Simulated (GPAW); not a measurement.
An input for GPAW 26.7.0 (SnTe (Fm-3m)):

```python
import json
import numpy as np
from gpaw.mpi import world
from gpaw.hybrids.energy import non_self_consistent_energy
from gpaw.xc.rpa import RPACorrelation

exx = non_self_consistent_energy('full.gpw', 'EXX')
ecut = [184.966, 215.794, 246.621, 277.449, 308.277]
rpa = RPACorrelation('full.gpw', ecut=ecut, nfrequencies=12, skip_gamma=False, txt='rpa.txt')
res = {'exx_terms': exx, 'ec': rpa.calculate()}

if world.rank == 0:
    with open('result.json', 'w') as f:
        json.dump(res, f, default=lambda x: x.tolist())
```

The database entry behind the starting cell differs from later determinations by our own check (about 0.3 % short), so it need not match the best structure at ambient conditions.

```sh
mpirun -n 8 gpaw python run.py
```

The stored states that it reads are on a 4×4×4 mesh. Symmetry: Fm-3m, No. 225, cubic system. The conventional cell has a = 6.217 Å, b = 6.217 Å, c = 6.217 Å, α = 90.00°, β = 90.00°, γ = 90.00°. Nearest to Sn lie 6 Te at 3.11 Å. Nearest to Te lie 6 Sn at 3.11 Å. Farther neighbours and most contacts between anions are not listed.

**Question.** How long will it take on 8 MPI ranks of Arm Neoverse V2, shared host, and how much memory?

It took 7.7 min; on shared hardware allow 3.8 min to 15 min. Peak host memory was 4.2 GiB.

[Paths, hosts, dates, memory and timing lines, banners, echoed tables and standing remarks are left out of the program output.]

[Logs are printed without paths, hosts, clocks, repeated set-up lines and the standing remarks that a program may print on its own settings, such as how far it seeks lower states.]

[Runs of the session that timed out or met a known fault of the program may be left out.]

[Hosts, paths, dates, database ids (printed as entryN), source tags and the programs' standing remarks are cut or masked in the printed files.]
